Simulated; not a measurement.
# Charge state −1 of Na_Al in AlN (F-43m)

Aim: the structure, spin and electronic states of Na_Al in AlN (F-43m) with charge −1. The model is a cell of 54 host atoms with 1 Al taken out and 1 Na put in.

Program: an electronic-structure code. Level of theory: plane-wave PAW DFT, r2SCAN; relaxation and single points of a defect supercell at fixed charge in a uniform background. Results are calculated unless marked as measured.

**1. Set-up**

The cell holds 54 atoms: 26 Al, 27 N and 1 Na. Cell: a = 9.269 Å, b = 9.269 Å, c = 9.269 Å, α = 60.0°, β = 60.0°, γ = 60.0°. It derives from AlN (space group F-43m). Nearest the centre at fractional (0.333, 0.667, 0.667): Na35 at 0.00 Å, N34 at 1.89 Å, N30 at 1.89 Å, N18 at 1.89 Å, N36 at 1.89 Å, Al23 at 3.09 Å, Al31 at 3.09 Å, Al5 at 3.09 Å. The cell carries charge −1.

Coordinates:

```xyz
54
Lattice="0.0000 6.5542 6.5542 6.5542 0.0000 6.5542 6.5542 6.5542 0.0000" Properties=species:S:1:pos:R:3 pbc="T T T"
Al    0.0000    0.0000    0.0000
N     1.0924    1.0924    1.0924
Al    2.1847    2.1847    0.0000
N     3.2771    3.2771    1.0924
Al    4.3695    4.3695    0.0000
N     5.4618    5.4618    1.0924
Al    2.1847    0.0000    2.1847
N     3.2771    1.0924    3.2771
Al    4.3695    2.1847    2.1847
N     5.4618    3.2771    3.2771
Al    6.5542    4.3695    2.1847
N     7.6466    5.4618    3.2771
Al    4.3695    0.0000    4.3695
N     5.4618    1.0924    5.4618
Al    6.5542    2.1847    4.3695
N     7.6466    3.2771    5.4618
Al    8.7389    4.3695    4.3695
N     9.8313    5.4618    5.4618
Al    0.0000    2.1847    2.1847
N     1.0924    3.2771    3.2771
Al    2.1847    4.3695    2.1847
N     3.2771    5.4618    3.2771
Al    4.3695    6.5542    2.1847
N     5.4618    7.6466    3.2771
Al    2.1847    2.1847    4.3695
N     3.2771    3.2771    5.4618
Al    4.3695    4.3695    4.3695
N     5.4618    5.4618    5.4618
Al    6.5542    6.5542    4.3695
N     7.6466    7.6466    5.4618
Al    4.3695    2.1847    6.5542
N     5.4618    3.2771    7.6466
Al    6.5542    4.3695    6.5542
N     7.6466    5.4618    7.6466
Na    8.7389    6.5542    6.5542
N     9.8313    7.6466    7.6466
Al    0.0000    4.3695    4.3695
N     1.0924    5.4618    5.4618
Al    2.1847    6.5542    4.3695
N     3.2771    7.6466    5.4618
Al    4.3695    8.7389    4.3695
N     5.4618    9.8313    5.4618
Al    2.1847    4.3695    6.5542
N     3.2771    5.4618    7.6466
Al    4.3695    6.5542    6.5542
N     5.4618    7.6466    7.6466
Al    6.5542    8.7389    6.5542
N     7.6466    9.8313    7.6466
Al    4.3695    4.3695    8.7389
N     5.4618    5.4618    9.8313
Al    6.5542    6.5542    8.7389
N     7.6466    7.6466    9.8313
Al    8.7389    8.7389    8.7389
N     9.8313    9.8313    9.8313
```

Known beforehand: the electronic dielectric constant, 4.64, and the static one, 8.51, computed on the host (DFPT, PBEsol, on the r2SCAN cell), and a cell off the functional's own equilibrium shifts the ionic part.

The cell's shortest repeat is 9.3 Å.

The total moment is held at 1 μB.

**2. Geometry, r2SCAN**

Random displacements of about 0.05 Å break the site symmetry at the start, so that the relaxation can reach a distorted minimum if there is one. Forces are taken at one point at (¼, ¼, ¼). The cell holds 1 electron more than the neutral one, with a uniform background that keeps it neutral on the whole. The electron count is odd, so at least one spin is unpaired; this run locks the moment at 1 μB.

qm1_M1.relax/input.yaml reads:

```yaml
crystal:
  lattice:
    - [0.0, 6.55418986, 6.55418986]
    - [6.55418986, 0.0, 6.55418986]
    - [6.55418986, 6.55418986, 0.0]
  atoms:
    - { symbol: Al, position: [0.0, 0.0, 0.0] }
    - { symbol: "N", position: [0.08333333, 0.08333333, 0.08333333] }
    - { symbol: Al, position: [0.0, 0.0, 0.33333333] }
    - { symbol: "N", position: [0.08333333, 0.08333333, 0.41666667] }
    - { symbol: Al, position: [0.0, 0.0, 0.66666667] }
    - { symbol: "N", position: [0.08333333, 0.08333333, 0.75] }
    - { symbol: Al, position: [0.0, 0.33333333, 0.0] }
    - { symbol: "N", position: [0.08333333, 0.41666667, 0.08333333] }
    - { symbol: Al, position: [0.0, 0.33333333, 0.33333333] }
    - { symbol: "N", position: [0.08333333, 0.41666667, 0.41666667] }
    - { symbol: Al, position: [0.0, 0.33333333, 0.66666667] }
    - { symbol: "N", position: [0.08333333, 0.41666667, 0.75] }
    - { symbol: Al, position: [0.0, 0.66666667, 0.0] }
    - { symbol: "N", position: [0.08333333, 0.75, 0.08333333] }
    - { symbol: Al, position: [0.0, 0.66666667, 0.33333333] }
    - { symbol: "N", position: [0.08333333, 0.75, 0.41666667] }
    - { symbol: Al, position: [0.0, 0.66666667, 0.66666667] }
    - { symbol: "N", position: [0.08333333, 0.75, 0.75] }
    - { symbol: Al, position: [0.33333333, 0.0, 0.0] }
    - { symbol: "N", position: [0.41666667, 0.08333333, 0.08333333] }
    - { symbol: Al, position: [0.33333333, 0.0, 0.33333333] }
    - { symbol: "N", position: [0.41666667, 0.08333333, 0.41666667] }
    - { symbol: Al, position: [0.33333333, 0.0, 0.66666667] }
    - { symbol: "N", position: [0.41666667, 0.08333333, 0.75] }
    - { symbol: Al, position: [0.33333333, 0.33333333, 0.0] }
    - { symbol: "N", position: [0.41666667, 0.41666667, 0.08333333] }
    - { symbol: Al, position: [0.33333333, 0.33333333, 0.33333333] }
    - { symbol: "N", position: [0.41666667, 0.41666667, 0.41666667] }
    - { symbol: Al, position: [0.33333333, 0.33333333, 0.66666667] }
    - { symbol: "N", position: [0.41666667, 0.41666667, 0.75] }
    - { symbol: Al, position: [0.33333333, 0.66666667, 0.0] }
    - { symbol: "N", position: [0.41666667, 0.75, 0.08333333] }
    - { symbol: Al, position: [0.33333333, 0.66666667, 0.33333333] }
    - { symbol: "N", position: [0.41666667, 0.75, 0.41666667] }
    - { symbol: Na, position: [0.33333333, 0.66666667, 0.66666667] }
    - { symbol: "N", position: [0.41666667, 0.75, 0.75] }
    - { symbol: Al, position: [0.66666667, 0.0, 0.0] }
    - { symbol: "N", position: [0.75, 0.08333333, 0.08333333] }
    - { symbol: Al, position: [0.66666667, 0.0, 0.33333333] }
    - { symbol: "N", position: [0.75, 0.08333333, 0.41666667] }
    - { symbol: Al, position: [0.66666667, 0.0, 0.66666667] }
    - { symbol: "N", position: [0.75, 0.08333333, 0.75] }
    - { symbol: Al, position: [0.66666667, 0.33333333, 0.0] }
    - { symbol: "N", position: [0.75, 0.41666667, 0.08333333] }
    - { symbol: Al, position: [0.66666667, 0.33333333, 0.33333333] }
    - { symbol: "N", position: [0.75, 0.41666667, 0.41666667] }
    - { symbol: Al, position: [0.66666667, 0.33333333, 0.66666667] }
    - { symbol: "N", position: [0.75, 0.41666667, 0.75] }
    - { symbol: Al, position: [0.66666667, 0.66666667, 0.0] }
    - { symbol: "N", position: [0.75, 0.75, 0.08333333] }
    - { symbol: Al, position: [0.66666667, 0.66666667, 0.33333333] }
    - { symbol: "N", position: [0.75, 0.75, 0.41666667] }
    - { symbol: Al, position: [0.66666667, 0.66666667, 0.66666667] }
    - { symbol: "N", position: [0.75, 0.75, 0.75] }
  host:
    repeats: [3, 3, 3]
    atoms:
      - { symbol: Al, position: [0.0, 0.0, 0.0] }
      - { symbol: "N", position: [0.25, 0.25, 0.25] }
total_charge: -1
basis:
  ecutwfc: 500
  xc_grid: 2
hamiltonian:
  xc: r2scan
  pseudopotentials: { kind: paw, paw: { folder: soft_1 } }
kpoints:
  mp_grid: { grid: [1, 1, 1], shift: [0.25, 0.25, 0.25] }
magnetization:
  spin_polarized: true
  initial_magnetization: 1
  spin_locking: { lock_magnetization: hard }
scf:
  occupations: { method: fixed }
  max_iter: 60
output:
  forces: true
  charged_corrections:
    epsilon: 4.64
    static_epsilon: 8.51
    defect_position: [0.333333, 0.666667, 0.666667]
relax:
  f_tol: 0.02
  max_steps: 80
  random_displacement: { amplitude: 0.05, seed: 436 }
checkpoint:
  write: "../qm1_M1.relax.run"
  compress: false
  write_wavefunctions: true
  write_every: 100000
```

Run with:

```bash
$ dft run input.yaml --threads 4 --pin off --max-ram 7536MiB --backend cpu --events-out ev --progress --plain --runs-dir out
```

Numbers of over 12 decimals in the logs are rounded to 6 here.

Log:

```text
[... repeated set-up lines and file paths are left out, and long positions are rounded to six places ...]
Warning: This run holds its total moment fixed (magnetization.spin_locking.lock_magnetization: hard) and mixes its density by anderson or broyden (scf.mixing.algorithm, typed or taken by auto). [...]
Engine: dft, aarch64-unknown-linux-gnu
Pseudopotentials: kind: paw
Pseudopotential: Al, paw, valence charge 3, recommended cutoff 500 eV (meta_gga), soft_1/Al.paw
Pseudopotential: N, paw, valence charge 5, recommended cutoff 500 eV (meta_gga), soft_1/N.paw
Pseudopotential: Na, paw, valence charge 9, recommended cutoff 500 eV (meta_gga), soft_1/Na.paw
Functional definition: r2SCAN
  parameter k0 = 0.174
  parameter k1 = 0.065
  parameter a1 = 4.9479
  exchange = r2scan_x(k0 = k0, k1 = k1, a1 = a1)
  correlation = r2scan_c
Crystal: 54 atoms, lattice volume = 563.102 Å³
Basis set: ecut = 500 eV, 14331 PW (Γ), exchange–correlation on 144×144×144 points (8 copies of the dense FFT grid, shifted against one another)
Bands: 166, of which v1, the nominal top of the filled ones, is band 112 counted from 1 (111 counted from 0)
Symmetry: 1 space group operations
k-points: 1
Non-local potential: Al, projectors of the file, l = 0: 2, l = 1: 2, l = 2: 1
Non-local potential: N, projectors of the file, l = 0: 2, l = 1: 2, l = 2: 1
Non-local potential: Na, projectors of the file, l = 0: 3, l = 1: 2, l = 2: 1
PAW form: soft (Blöchl's): semilocal exchange-correlation on the pseudo side does not see the compensation charge
PAW frozen core: Al, regenerated for the run's functional (the file was generated under x = pbe(κ = 0.804, μ = 0.219515), c = pbe(β = 0.066725))
PAW frozen core: N, regenerated for the run's functional (the file was generated under x = pbe(κ = 0.804, μ = 0.219515), c = pbe(β = 0.066725))
PAW frozen core: Na, regenerated for the run's functional (the file was generated under x = pbe(κ = 0.804, μ = 0.219515), c = pbe(β = 0.066725))
PAW one-centre angular grid: Al, 302 points (default); XC on 160 Gauss nodes
PAW one-centre angular grid: N, 302 points (default); XC on 160 Gauss nodes
PAW one-centre angular grid: Na, 302 points (default); XC on 317 of its mesh's 2451 points in the sphere
Initial density: superposition of atomic densities (chi_scale 0.1, normalization cell, long waves kept (reshape's long-wave potential 0.17 eV rms))
Starting moments: Σ|m| = 1 μB on 54 of 54 sites
Initial wavefunctions: pseudopotential atomic-orbital guess
Functional: x = r2scan, c = r2scan; τ floored in thin density (d = 2e-4 eV/Å³)
SCF iter   1: F=—  HF=-26022.868484 eV  |F-HF|=—  |Δ(HF+E_count)|=         —  Δρ=6.67e-2 (↑6.67e-2 ↓6.54e-2)  dr2=1.30e2  dr2_τ=3.56e0  dr2_m=5.77e-2  M=1.000 μB ∫|m|=1.005 μB  β_m=1.20  ethr=3.10e-3  ⟨swp⟩=5.0  Hψ=1066  notcnv=0  defer=100
preconditioner: auto → Resta (q_TF=auto, 2.338 Å⁻¹)  ε∞=3.3  [insulator: Δε(μ)=0.014 eV  Ē_g=15.121 eV  n_scr=112 (ndim 8)  ℏωp=22.9 eV  f_vac=0.000  ε∞_Penn≈3.3]
spin=Collinear: Resta preconditioning applied to the charge; magnetization (m = ρ↑ − ρ↓) channel mixes plain (no charge-response kernel on spin).
SCF iter   2: F=—  HF=-25998.668740 eV  |F-HF|=—  |Δ(HF+E_count)|=    2.42e1  Δρ=3.77e-2 (↑3.50e-2 ↓3.77e-2)  dr2=3.59e1  dr2_τ=3.33e-1  dr2_m=3.69e-1  M=1.000 μB ∫|m|=1.260 μB  β_m=1.20  ethr=3.10e-3  ⟨swp⟩=3.0  Hψ=583  notcnv=0  defer=103  κ⁻¹=1.0e0(r=1)
SCF iter   3: F=—  HF=-25994.462314 eV  |F-HF|=—  |Δ(HF+E_count)|=    4.21e0  Δρ=1.97e-2 (↑1.97e-2 ↓1.87e-2)  dr2=6.06e0  dr2_τ=9.53e-2  dr2_m=1.05e-1  M=1.000 μB ∫|m|=1.314 μB  β_m=1.20  ethr=3.10e-3  ⟨swp⟩=3.0  Hψ=581  notcnv=0  defer=102  κ⁻¹=1.3e-1(r=2)
SCF iter   4: F=—  HF=-25995.070292 eV  |F-HF|=—  |Δ(HF+E_count)|=   6.08e-1  Δρ=1.29e-2 (↑1.28e-2 ↓1.29e-2)  dr2=2.00e0  dr2_τ=3.19e-2  dr2_m=1.74e-2  M=1.000 μB ∫|m|=1.210 μB  β_m=1.20  ethr=2.72e-3  ⟨swp⟩=3.0  Hψ=516  notcnv=0  defer=104  κ⁻¹=1.8e-2(r=3)
SCF iter   5: F=—  HF=-25995.402615 eV  |F-HF|=—  |Δ(HF+E_count)|=   3.32e-1  Δρ=1.86e-2 (↑6.73e-3 ↓1.86e-2)  dr2=3.71e0  dr2_τ=4.25e-2  dr2_m=3.48e-1  M=1.000 μB ∫|m|=1.286 μB  β_m=1.20  ethr=8.96e-4  ⟨swp⟩=2.0  Hψ=378  notcnv=0  defer=105  κ⁻¹=8.0e-3(r=4)
SCF iter   6: F=—  HF=-25995.392064 eV  |F-HF|=—  |Δ(HF+E_count)|=   1.06e-2  Δρ=1.94e-2 (↑6.67e-3 ↓1.94e-2)  dr2=3.91e0  dr2_τ=4.64e-2  dr2_m=3.94e-1  M=1.000 μB ∫|m|=1.295 μB  β_m=1.20  ethr=8.96e-4  ⟨swp⟩=1.0  Hψ=232  notcnv=0  defer=100  κ⁻¹=4.3e-5(r=5)
SCF iter   7: F=—  HF=-25995.269992 eV  |F-HF|=—  |Δ(HF+E_count)|=   1.22e-1  Δρ=1.40e-2 (↑6.27e-3 ↓1.40e-2)  dr2=2.20e0  dr2_τ=2.13e-2  dr2_m=1.78e-1  M=1.000 μB ∫|m|=1.247 μB  β_m=1.20  ethr=8.96e-4  ⟨swp⟩=2.0  Hψ=401  notcnv=0  defer=104  κ⁻¹=1.6e-5(r=6)
SCF iter   8: F=—  HF=-25995.282110 eV  |F-HF|=—  |Δ(HF+E_count)|=   1.21e-2  Δρ=1.45e-2 (↑6.05e-3 ↓1.45e-2)  dr2=2.28e0  dr2_τ=2.65e-2  dr2_m=2.06e-1  M=1.000 μB ∫|m|=1.246 μB  β_m=1.20  ethr=8.96e-4  ⟨swp⟩=1.0  Hψ=348  notcnv=0  defer=100  κ⁻¹=1.5e-5(r=7)
SCF iter   9: F=—  HF=-25995.543146 eV  |F-HF|=—  |Δ(HF+E_count)|=   2.61e-1  Δρ=2.07e-2 (↑3.00e-3 ↓2.07e-2)  dr2=3.88e0  dr2_τ=6.66e-2  dr2_m=5.56e-1  M=1.000 μB ∫|m|=1.320 μB  β_m=1.20  ethr=8.96e-4  ⟨swp⟩=3.0  Hψ=460  notcnv=0  defer=105  κ⁻¹=1.5e-5(r=8)
[...]
relax step   6: F+E_penalty+E_count = -25998.65553210 eV  Δ(F+E_penalty+E_count) = -1.249e-3 eV  max|allowed force component| = 2.054e-2 eV/Å  Δτ_max = 0.0110 Å  (11 SCF iters, accepted)
[...]
relax step   7: F+E_penalty+E_count = -25998.65562271 eV  Δ(F+E_penalty+E_count) = -9.061e-5 eV  max|allowed force component| = 4.302e-3 eV/Å  Δτ_max = 0.0040 Å  (10 SCF iters, accepted)
NSCF: frozen V_eff on 1 k-points
the band table was solved once a step of the walk had ended and its energy, with any forces and stress, was formed, with the checks that follow a solve (1925 applications of the Hamiltonian). They found nothing against the state; [...]
iter 1 solved again at ethr=2.00e-12 eV; its pass at ethr=3.10e-3 eV (dr2=4.46e-9 eV) is discarded
SCF iter   1: F=—  HF=-25998.655623 eV  |F-HF|=—  |Δ(HF+E_count)|=         —  Δρ=5.86e-7 (↑5.42e-7 ↓5.86e-7)  dr2=4.43e-9  dr2_τ=1.22e-10  dr2_m=9.21e-11  M=1.000 μB ∫|m|=1.172 μB  β_m=1.20  ethr=2.00e-12  ⟨swp⟩=2.0  Hψ=1128  notcnv=0
SCF iter   2: F=-25998.655623 eV  HF=-25998.655623 eV  |F-HF|=9.82e-10  |Δ(HF+E_count)|=  9.02e-10  Δρ=4.00e-7 (↑3.99e-7 ↓4.00e-7)  dr2=2.28e-9  dr2_τ=5.54e-11  dr2_m=2.51e-12  M=1.000 μB ∫|m|=1.172 μB  ethr=1.99e-12  ⟨swp⟩=2.0  Hψ=563  notcnv=0
SCF 8 converged in 2 iterations: F = -25998.655623 eV  dr2 = 2.28e-9
NSCF: frozen V_eff on 1 k-points
the band table was solved once a step of the walk had ended and its energy, with any forces and stress, was formed, with the checks that follow a solve (1280 applications of the Hamiltonian). They found nothing against the state; [...]
SCF converged after 2 iterations
Stability not checked: this state was not tested for a lower state beside it, because the mixer in use, unlike msr1, does not test its closes by its own steps (another_mixer; see scf.mixing.algorithm and scf.lower_state_search)
Magnetization: 1.0000 μB (112.0000 up, 111.0000 down)
Absolute magnetization: 1.1748 μB (∫|ρ↑−ρ↓|, with the PAW one-centre terms)
Spin contamination: 0.0070 ħ² per cell (⟨S²⟩ above its minimum at these occupations)
Per-site moments (μB) at R_I (Å): [(-1.7105636638700494e-5, 0.778135), (-0.000346352, 0.780745), (1.2542501733502211e-5, 0.779984), [... 51 left out ...]
Free energy (F): -25998.655623 eV
Harris-Foulkes:  -25998.655623 eV  (|F-HF|=9.82e-10)
Internal energy: -25998.655623 eV  (E = F + TS)
E sigma→0 (E₀):  -25998.655623 eV
Fermi energy:    7.846912 (↑ 7.592525, ↓ 7.846912) eV
--- Per-component energies (eV) ---
  E_band       = 132.718156
  E_kinetic    = 4377.932274
  E_local      = -7175.937705  (includes V_loc(G=0)·N_el)
  E_nonlocal   = 1454.102841
  E_hartree    = 2648.611641
  E_xc         = -2609.948790
  E_vxc        = -3217.076798  (∫ρ·V_xc dr)
  E_paw        = -16161.155970  (= ΣΔE_a)
  E_vpaw       = -776.807543  (= ΣTr[D̂ρ^β])
  E_aug_tail   = -0.000258  (compensation charges beyond the density's cutoff)
  E_vtau       = 173.281897  (kinetic-family band-sum trace: ∫τ·v_τ [+ j·A + Jᵃ·Aᵃ] dr)
  E_ewald      = -8529.872328
  E_core_change = -2.387327  (= ΣΔE_core)
  E_smearing   = -0.000000  (= −TS)
  E_closure    = 0.000000  (closes the sum)
  E_deformation_potential = -17.162384  (in the stress; not in F)
  Σ components = -25998.655623   (vs F -25998.655623, Δ=0.00e0)
--- Forces (eV/Å), atoms counted from 1 ---
  atom   1  Al    -0.00088823     0.00095139     0.00007569
  atom   2  N      0.00055306     0.00021928    -0.00044853
  [... 2 atoms left out ...]
  atom   5  Al    -0.00021708     0.00179687    -0.00118427
  [... 7 atoms left out ...]
  atom  13  Al    -0.00087043    -0.00137752    -0.00008325
  [... 4 atoms left out ...]
  atom  18  N     -0.00027742    -0.00137908     0.00064403
  [... 4 atoms left out ...]
  atom  23  Al     0.00113911    -0.00033064    -0.00200159
  [... 6 atoms left out ...]
  atom  30  N     -0.00217855     0.00005662     0.00009978
  atom  31  Al     0.00152008     0.00108088    -0.00079838
  [... 2 atoms left out ...]
  atom  34  N     -0.00190790    -0.00308593     0.00169707
  atom  35  Na     0.00458000     0.00361008    -0.00195069
  atom  36  N     -0.00065882    -0.00138704     0.00056310
  [... 16 atoms left out ...]
  atom  53  Al    -0.00119383     0.00197814    -0.00036761
  [... 1 atom left out ...]
  max |Σ_I F_I| component: 1.87e-2 eV/Å
--- Charged-cell corrections in eV (Makov–Payne, q = -1.000 e, ε = 8.510) ---
  F (periodic)     = -25998.655623  (uncorrected; the corrections below are reported, never added to it)
  E_corr1          = +0.295917  (monopole, q²α_M/2εL)
  F Makov-Payne    = -25998.359706  (F + E_corr1; no measured alignment; for a localised charge, not one spread in a band: unchecked)
  no potential alignment in this run, which stands beside a crystal: run the host's input off dft write-host-input, and read the two finished runs by dft place-levels (neither reads a slab, a wire or a sheet, whose cell leaves a vacuum)
--- Band table (eV) ---
  k-point 0 ↑: bands = ["-43.8435", "-14.4274", "-14.3393", "-14.3328", [... 158 left out ...] "18.0972", "18.5023", "18.7237", "18.7304"]
  k-point 0 ↓: bands = ["-43.8270", "-14.3743", "-14.3286", "-14.3214", [... 158 left out ...] "18.1167", "18.5111", "18.7380", "18.7385"]
--- Relaxed structure (7 steps of the walk, 7 accepted, 0 SCFs on fresh bases) ---
  F+E_penalty+E_count = -25998.65562271 eV   max|allowed force component| = 4.302e-3 eV/Å
  atoms:
    - { symbol: Al, position: [0.000101, -0.000907, -0.000385] }
    - { symbol: N, position: [0.083012, 0.083124, 0.084226] }
    [... 2 atoms left out ...]
    - { symbol: Al, position: [-0.002838, -0.001563, 0.669719] }
    [... 7 atoms left out ...]
    - { symbol: Al, position: [0.000291, 0.667291, -0.001975] }
    [... 4 atoms left out ...]
    - { symbol: N, position: [0.052373, 0.760137, 0.760188] }
    [... 4 atoms left out ...]
    - { symbol: Al, position: [0.334296, -0.002869, 0.669863] }
    [... 6 atoms left out ...]
    - { symbol: N, position: [0.426664, 0.385841, 0.760188] }
    - { symbol: Al, position: [0.334642, 0.668114, -0.003773] }
    [... 2 atoms left out ...]
    - { symbol: N, position: [0.430903, 0.764363, 0.373520] }
    - { symbol: Na, position: [0.334818, 0.668266, 0.659437] }
    - { symbol: N, position: [0.426437, 0.759913, 0.759271] }
    [... 16 atoms left out ...]
    - { symbol: Al, position: [0.663647, 0.667770, 0.669871] }
    [... 1 atom left out ...]
```

The job ended after 4.8 min (4 threads of Arm Neoverse N1, shared host; peak memory 1.8 GiB; 19 min of CPU time).

Relaxation path:

| step | energy less that of the first step (eV) | largest force component (eV/Å) |
| --- | --- | --- |
| 1 | 0.0000 | 4.2960 |
| 2 | -2.3720 | 2.2690 |
| 3 | -3.0873 | 1.1750 |
| 4 | -3.3394 | 0.2057 |
| 5 | -3.3529 | 0.0433 |
| 6 | -3.3542 | 0.0205 |
| 7 | -3.3543 | 0.0043 |

The atoms that moved most (Å, from the sites as typed, ahead of the random displacement, the mean shift of all atoms taken out):

| atom | dx | dy | dz | length |
| --- | --- | --- | --- | --- |
| N34 | -0.188 | -0.188 | 0.190 | 0.326 |
| N30 | -0.134 | 0.134 | -0.134 | 0.233 |
| N18 | 0.134 | -0.134 | -0.134 | 0.232 |
| N36 | 0.127 | 0.127 | 0.131 | 0.222 |
| Al33 | -0.039 | -0.039 | -0.023 | 0.060 |
| Na35 | -0.036 | -0.036 | 0.022 | 0.056 |
| Al51 | -0.032 | 0.029 | 0.032 | 0.054 |
| Al21 | 0.029 | -0.032 | 0.032 | 0.054 |

The largest force component ends at 0.0043 eV/Å, within the tolerance of 0.02 eV/Å. The energy fell by 3.35 eV, counted from the randomly displaced start.

Neighbours of Na35 at the end:

| atom | distance (Å) |
| --- | --- |
| N30 | 2.138 |
| N18 | 2.138 |
| N36 | 2.143 |
| N34 | 2.164 |
| Al29 | 3.090 |
| Al17 | 3.090 |
| Al51 | 3.095 |
| Al33 | 3.095 |
| Al21 | 3.095 |
| Al53 | 3.095 |
| Al23 | 3.095 |
| Al47 | 3.096 |
| Al5 | 3.096 |
| Al25 | 3.120 |
| Al13 | 3.120 |
| Al31 | 3.120 |

(Part 1 of 2 ends here.)

[Logs are printed without paths, hosts, clocks, repeated set-up lines and the standing remarks that a program may print on its own settings, such as how far it seeks lower states.]

[Hosts, paths, dates, database ids (printed as entryN), source tags and the programs' standing remarks are cut or masked in the printed files.]

[A defect's name tells the site on which it was built; relaxed atoms can leave that site.]

[For some hosts the program warned that the k-mesh of the response run may be too coarse for force constants and the static dielectric constant; such warnings are not shown here.]
